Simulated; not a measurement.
# H_i (6-fold void) (−1) in a 72-atom cell of Rb2SiF6 (Fm-3m), part 2 of 2

One charge state (−1) of a hydrogen interstitial in Rb2SiF6 (Fm-3m), run in a cell of 72 host atoms with 1 H put in.

Plane-wave PAW DFT, PBEsol; relaxation and single points of a defect supercell at fixed charge in a uniform background.

So far: The structure; Geometry, PBEsol.

**3. Single point on the relaxed structure**

Level of this step: plane-wave PAW DFT, PBEsol; single point of a charged defect supercell on the structure relaxed with PBEsol.

This run also reports how far each state near the gap is spread.

The input, qm1.point/input.yaml:

```yaml
crystal:
  checkpoint: "../qm1.relax.run"
  host: checkpoint
total_charge: -1
basis:
  ecutwfc: 420
  xc_grid: 2
hamiltonian:
  xc: pbesol
kpoints:
  mp_grid: { grid: [1, 1, 1] }
scf:
  occupations: { method: fermi_dirac, width: 0.01 }
  max_iter: 80
output:
  forces: true
  eigenvalues: true
  charged_corrections:
    epsilon: 1.95
    static_epsilon: 5.53
    defect_position: [0.25, 0.25, 0.25]
  eigenstates: { localisation: true }
  populations: true
  band_densities: [{ bands: [v1, v1] }, { bands: [c1, c1] }]
  write_density: true
  write_potential: true
  volumetric_format: npy
checkpoint:
  read: "../qm1.relax.run"
  write: "../qm1.point.run"
  compress: false
  write_wavefunctions: false
  write_every: 100000
```

Launch:

```console
dft run input.yaml --threads 4 --pin off --max-ram 6594MiB --backend cpu --events-out ev --progress --plain --runs-dir out
```

Numbers of over 12 decimals in the logs are rounded to 6 here.

The log of the run:

```text
[...]
crystal.checkpoint: the structure is that of <dir>, a `relax` run, at its step 5: its result, under pbesol at a charge of -1 e; 73 atoms read, 0 with a starting moment; crystal.structure_sha256 for this input is
[...]
Crystal: 73 atoms, lattice volume = 1191.930 Å³
Basis set: ecut = 420 eV, 23289 PW (Γ), exchange–correlation on 160×160×160 points (8 copies of the dense FFT grid, shifted against one another)
Bands: 330, of which v1, the nominal top of the filled ones, is band 257 counted from 1 (256 counted from 0)
Symmetry: 1 space group operations
[...]
k-points: 1
[...]
Stability of the state it starts from, as read at its close in the unpolarized treatment: not read negative (Ritz values of 1 − χ₀K, real part plus size of imaginary part, from 1.0 to 1.4, by its mixing steps under no symmetry)
[...]
iter 1 solved again at ethr=3.45e-12 eV; its pass at ethr=3.10e-3 eV (dr2=1.78e-8 eV) is discarded
[...]
SCF iter   2: F=-94967.754988 eV  HF=-94967.754988 eV  |F-HF|=9.17e-10  |Δ(HF+E_count)|=   8.54e-5  Δρ=9.05e-7  dr2=7.55e-9  ethr=3.45e-12  ⟨swp⟩=9.0  Hψ=2144  notcnv=0
SCF 1 converged in 2 iterations: F = -94967.754988 eV  dr2 = 7.55e-9
[...]
SCF converged after 2 iterations
Free energy (F): -94967.754988 eV
[...]
Internal energy: -94967.754988 eV  (E = F + TS)
E sigma→0 (E₀):  -94967.754988 eV
Fermi energy:    7.247682 eV
[...]
--- Forces (eV/Å), atoms counted from 1 ---
  atom   1  Rb     0.00025078     0.00002700     0.00034739
  atom   2  Rb    -0.00016535    -0.00048076    -0.00005315
  [... 1 atom left out ...]
  atom   4  F      0.00006548     0.00209887    -0.00014203
  atom   5  F     -0.00038044    -0.00010412    -0.00143295
  atom   6  F      0.00041347    -0.00056288     0.00200635
  atom   7  F     -0.00056961    -0.00187468    -0.00071148
  atom   8  F      0.00162957    -0.00018957    -0.00056826
  atom   9  F     -0.00188473    -0.00035878    -0.00009472
  atom  10  Rb     0.00018506     0.00044345    -0.00022298
  [... 27 atoms left out ...]
  atom  38  Rb     0.00006013     0.00009267    -0.00005687
  [... 34 atoms left out ...]
  atom  73  H      0.00028123    -0.00031002     0.00034030
  max |Σ_I F_I| component: 5.93e-6 eV/Å
--- Charged-cell corrections in eV (Makov–Payne, q = -1.000 e, ε = 1.950 of the electrons, 5.530 with the ions) ---
[...]
E_corr1          = +1.005796  (monopole, q²α_M/2εL)
  F Makov-Payne    = n/a  (the rows are of the electrons' constant alone; dft place-levels tells what screens the charge)
[...]
--- Band table (eV) ---
[...]
--- Löwdin populations: 73 sites ---
  site symbol       q [e]
     0     Rb      8.1609
     1     Rb      8.1584
  [... 1 atom left out ...]
     3      F      7.5200
     4      F      7.5200
     5      F      7.5200
     6      F      7.5200
     7      F      7.5200
     8      F      7.5200
     9     Rb      8.1600
  [... 27 atoms left out ...]
    37     Rb      8.1607
  [... 34 atoms left out ...]
    72      H      1.5218
  spilling = 0.006235 (of n_electrons = 514.000000)
--- Band densities, each state counted as filled ---
  window                                       electrons  max residual (eV)  cut levels
  bands: [v1, v1]                               2.000000             3.2e-9           0
  bands: [c1, c1]                               2.000000             2.6e-4           0
```

Elapsed: 7.8 s, on 4 threads of Arm Neoverse V2, shared host; peak memory 1.4 GiB.

From eigenstates.tsv, first k-point; energies on the run's zero. The participation number counts the atoms that a state is spread over, of 73; bands count from 0.

```
spin  band  energy (eV)  occupation  participation  largest share on  share
both   251        0.730        2.00           20.7                F6   0.07
both   252        0.731        2.00           19.8                F6   0.07
both   253        0.762        2.00           19.0               F60   0.08
both   254        0.762        2.00           16.9               F15   0.10
both   255        0.762        2.00           16.2               F22   0.09
both   256        6.315        2.00            1.8               H73   0.74
both   257        8.180        0.00           62.7               H73   0.05
both   258        9.956        0.00           27.5               F23   0.05
both   259        9.956        0.00           26.3               F32   0.05
both   260        9.956        0.00           26.5               F15   0.05
both   261       10.091        0.00           35.5               Rb2   0.08
```

Under PBEsol at the zone centre alone, the highest filled state is spread over 2 of 73 atoms, and the lowest empty one, 1.86 eV above it, is spread over 63 of 73 atoms.

Löwdin populations of the atoms near the centre, and their excess over far atoms of the same element, which can also hold differences between inequivalent host sites (the log counts sites from 0):

```
atom  distance from the centre (Å)  electrons  excess
 H73                          0.02      1.522       -
  F5                          2.66      7.520  -0.009
  F7                          2.66      7.520  -0.009
  F9                          2.66      7.520  -0.009
  F4                          2.66      7.520  -0.009
  F8                          2.66      7.520  -0.009
  F6                          2.66      7.520  -0.009
 Rb1                          3.46      8.161   0.032
```

Smooth density of the highest filled band in the ac plane at fractional y = 0.250, through the centre, with atoms of H within 0.45 Å of it.

Ten steps, logarithmic in the rise over the least value, from '0' (0.0 Å⁻³) to '9' (1.1 Å⁻³), each cell a mean:
```
0000000000000000000000000000000000
0000000000000000000000000000000000
0000000000000000000000000000000000
0000000000000000000000000000000000
0000000000000000000000000000000000
0000000000000000000000000000000000
0000000000000000000000000000000000
0000000000000000000000000000000000
0000000000000000000000000000000000
0000000000000000000000000000000000
0000000000000000000000000000000000
0000000000000000000000000000000000
0000000000000000000000000000000000
0001111100000000000000000000000000
0011222221100000000000000000000000
0012344443210000000000000000000000
0012346776432100000000000000000000
0001246899643110000000000000000000
0000134689754210000000000000000000
0000012456654210000000000000000000
0000001233433211000000000000000000
0000000011222110000000000000000000
0000000000011000000000000000000000
0000000000000000000000000000000000
```
Columns run along a (11.9 Å), rows up along c (11.9 Å). Atoms in or near the plane, at fractional coordinates: H at (0.25, 0.25).

Smooth density of the lowest empty band in the ac plane at fractional y = 0.250, through the centre, with atoms of H within 0.45 Å of it.

Values in units of 1e-2 Å⁻³, 13 rows by 16 columns, each cell a mean:
```
0.2 0.3 0.3 0.3 0.3 0.2 0.1 0.2 0.3 0.3 0.3 0.3 0.2 0.2 0.1 0.2
0.2 0.3 0.3 0.3 0.3 0.3 0.2 0.2 0.3 0.3 0.3 0.3 0.3 0.2 0.1 0.1
0.2 0.3 0.3 0.3 0.3 0.3 0.3 0.2 0.3 0.3 0.3 0.3 0.3 0.3 0.2 0.2
0.3 0.3 0.3 0.3 0.3 0.3 0.3 0.2 0.2 0.2 0.3 0.3 0.3 0.3 0.3 0.3
0.2 0.2 0.3 0.3 0.3 0.3 0.3 0.2 0.1 0.1 0.2 0.3 0.3 0.3 0.3 0.3
0.2 0.1 0.2 0.3 0.3 0.3 0.3 0.2 0.2 0.1 0.1 0.2 0.3 0.3 0.3 0.3
0.1 0.1 0.0 0.1 0.2 0.2 0.2 0.2 0.2 0.2 0.2 0.2 0.3 0.2 0.2 0.2
0.1 0.0 0.0 0.0 0.0 0.1 0.1 0.2 0.2 0.3 0.2 0.3 0.3 0.2 0.1 0.1
0.0 0.0 0.3 0.9 0.4 0.0 0.0 0.2 0.3 0.3 0.3 0.3 0.3 0.3 0.2 0.1
0.1 0.0 0.4 3.7 5.6 0.6 0.0 0.1 0.3 0.3 0.3 0.3 0.3 0.3 0.3 0.3
0.2 0.1 0.0 0.6 2.0 0.8 0.1 0.0 0.1 0.3 0.3 0.3 0.3 0.3 0.3 0.3
0.2 0.1 0.0 0.0 0.1 0.1 0.0 0.0 0.1 0.1 0.2 0.3 0.3 0.3 0.3 0.3
0.2 0.2 0.2 0.2 0.1 0.0 0.0 0.1 0.2 0.2 0.2 0.3 0.2 0.2 0.2 0.3
```
Columns run along a (11.9 Å), rows up along c (11.9 Å). Atoms in or near the plane, at fractional coordinates: H at (0.25, 0.25).

Electrostatic potential energy in the ac plane at fractional y = 0.250, through the centre, with atoms of H within 0.45 Å of it. With pseudopotentials it is smooth inside the atoms' cores, unlike the true potential.

Ten even steps from '0' (2 eV) to '9' (11 eV), each cell a mean:
```
6666555555431013455555566665422245
5667777666541000356667777766420013
4677777777654201245677777777642002
4677888887776543456777888887765333
5677888888877665556778888888876655
6677888888888776666778888888887766
6667788888888776656677888888887766
5556677888888776554556778888887766
4223567777888776532235677888777765
3100245677777776541002467777777665
4200024566666666653101356666666665
5432234555554556665433455666554555
5555555665432234566665566665432234
4667777776531002456677777766430002
3578999998753000246777877777642001
4578999999976422346777888887764322
5678999769998654456677888888776544
5678999202899876556677888888877665
5567899831599986555667788888887765
4345689998999986543456778888887765
3211467899999986421124677888887765
4200135788888876520002467777777765
5420024566666666542001356666666666
6543334555544445554333456665555566
```
Columns run along a (11.9 Å; values clipped at the 3rd and 97th percentile), rows up along c (11.9 Å). Atoms in or near the plane, at fractional coordinates: H at (0.25, 0.25).

From the caveats of place-levels on the PBEsol run of this state at the zone centre alone, each cut to its opening words:

- charge −1: how wide its charge is, is not read beside other atoms or cores, and a band state would take no correction
- charge −1: its only k-point is the zone centre, where a defect's energies can be off by tenths of an eV or more
- charge −1: its alignment with the host at atomic sites is doubtful: the cell is too small to show whether the defect's potential has decayed: take a larger one

**4. Results**

| Property | Result |
| --- | --- |
| charge | −1 |
| total moment | none, the run has no spin polarisation |
| energy gained in the first finished relaxation of this state as set up | 1.42 eV, from the start as set up |
| largest displacement from the places given at the start | 0.18 Å |
| neighbours of H73 | F 2.64, F 2.65, F 2.66, F 2.66, F 2.67, F 2.68 Å |
| correction by place-levels, image charge and alignment (PBEsol) | 0.18 eV |
| highest filled state at the first k-point | spread over 2 of 73 atoms |
| lowest empty state at the first k-point | 1.86 eV above it, spread over 63 of 73 atoms |

In words: At charge −1 the cell relaxes by 1.42 eV from its start (a figure that depends in part on that start) in its first finished relaxation; after the last one (PBEsol) atoms stand up to 0.18 Å from the places given at the start; at the first k-point the highest filled state is spread over 2 of 73 atoms and the lowest empty one lies 1.86 eV above it. place-levels (PBEsol) holds charge −1 at 0 μB, and puts (0/−1) at 5.67 eV above the valence top, with a gap of 7.26 eV. The energy fell by 1.422 eV from the randomly displaced start; against the sites as typed, Rb1 ends farthest off, by 0.18 Å, once the mean shift is taken out. Keep in mind: sampling at the zone centre alone can move energies of charged and open-shell states by tenths of an eV or more in cells of this size; PBEsol makes the gap too small and tends to spread out bound carriers.

[Logs are printed without paths, hosts, clocks, repeated set-up lines and the standing remarks that a program may print on its own settings, such as how far it seeks lower states.]

[Hosts, paths, dates, database ids (printed as entryN), source tags and the programs' standing remarks are cut or masked in the printed files.]

[A defect's name tells the site on which it was built; relaxed atoms can leave that site.]

[For some hosts the program warned that the k-mesh of the response run may be too coarse for force constants and the static dielectric constant; such warnings are not shown here.]
